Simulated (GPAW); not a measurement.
A computed Ti K-edge spectrum of one site in a crystal of Pd and Ti, with its zero at a photon energy of about 4948.0 eV (raw 4970.7 eV, less 22.7 eV of added terms; LDA puts this hole about 13 eV below PBE, itself good to a few eV). Method: GPAW, LDA, excited-electron core hole (neutral cell) in a small cell, dipole transitions, broadening that rises with energy.

Energy from the lowest empty level; intensity scaled to a mean of 1 over the first 20 eV:

| E (eV) | intensity |
| --- | --- |
| -2.00 | 0.00 |
| -1.25 | 0.00 |
| -0.50 | 0.08 |
| 0.25 | 0.58 |
| 1.00 | 0.73 |
| 1.75 | 0.69 |
| 2.50 | 0.59 |
| 3.25 | 0.65 |
| 4.00 | 0.83 |
| 4.75 | 0.85 |
| 5.50 | 0.68 |
| 6.25 | 0.60 |
| 7.00 | 0.47 |
| 7.75 | 0.57 |
| 8.50 | 0.67 |
| 9.25 | 0.77 |
| 10.00 | 0.88 |
| 10.75 | 1.03 |
| 11.50 | 1.25 |
| 12.25 | 1.47 |
| 13.00 | 1.68 |
| 13.75 | 1.78 |
| 14.50 | 1.76 |
| 15.25 | 1.64 |
| 16.00 | 1.44 |
| 16.75 | 1.21 |
| 17.50 | 1.03 |
| 18.25 | 0.95 |
| 19.00 | 0.99 |
| 19.75 | 1.12 |
| 20.50 | 1.25 |
| 21.25 | 1.28 |
| 22.00 | 1.18 |
| 22.75 | 1.00 |
| 23.50 | 0.82 |
| 24.25 | 0.71 |
| 25.00 | 0.68 |
| 25.75 | 0.70 |
| 26.50 | 0.72 |
| 27.25 | 0.73 |
| 28.00 | 0.73 |
| 28.75 | 0.72 |
| 29.50 | 0.72 |
| 30.25 | 0.73 |
| 31.00 | 0.75 |
| 31.75 | 0.76 |

Q: What surroundings does the absorber have?

A K edge sees empty p states. The weak features of the first eV are p character mixed into the empty d bands; the main 4p edge lies above them. It is atom 4 of TiPd3 (Pm-3m), with 12 Pd at 2.70 Å (cuboctahedral, site symmetry m-3m). Its main maxima below 30 eV lie at 1.3 eV (0.73), 4.5 eV (0.88), 14.0 eV (1.79) and 21.1 eV (1.29), with a pre-edge feature at 4.5 eV. A near-edge spectrum doesn't fix the structure by itself; it is matched against candidates. Quadrupole 1s→3d transitions, which feed the pre-edge, are not in the dipole spectrum. The holes are only 5.4 Å apart, so the shape is probably not converged with cell size; no larger cell was run here. The mesh is coarse (0.23 Å⁻¹ between points), so small maxima may be mesh ripples. Lifetime broadening is put in by hand, and intensities beyond about 20 eV depend on it and on the partial waves. The structure is a published determination, not relaxed.

Measured cost of the runs behind these results (GPAW, LDA, TiPd3, k-mesh 7×7×7, cutoff 430 eV), all on 4 MPI ranks of AMD EPYC 7R43 (Zen 3), shared host:

| run | atoms | spectrum's k-mesh | empty bands | core hole | wall time |
| --- | --- | --- | --- | --- | --- |
| SCF | 4 | – | – | – | 8 s |
| core-level spectrum | 8 | 7×7×7 | 109 | XCH | 57 s |

[Hosts, paths, dates, database ids (printed as entryN), source tags and the programs' standing remarks are cut or masked in the printed files.]

[Lists of maxima count a maximum above −3 eV only where it reaches 4 % of the highest in the window and stands out from its surroundings by 2 % of it (1.5 % where it reaches 55 %); shoulders and weaker maxima are passed over, and of the rest the first, up to two pre-edge ones and the few strongest are named.]
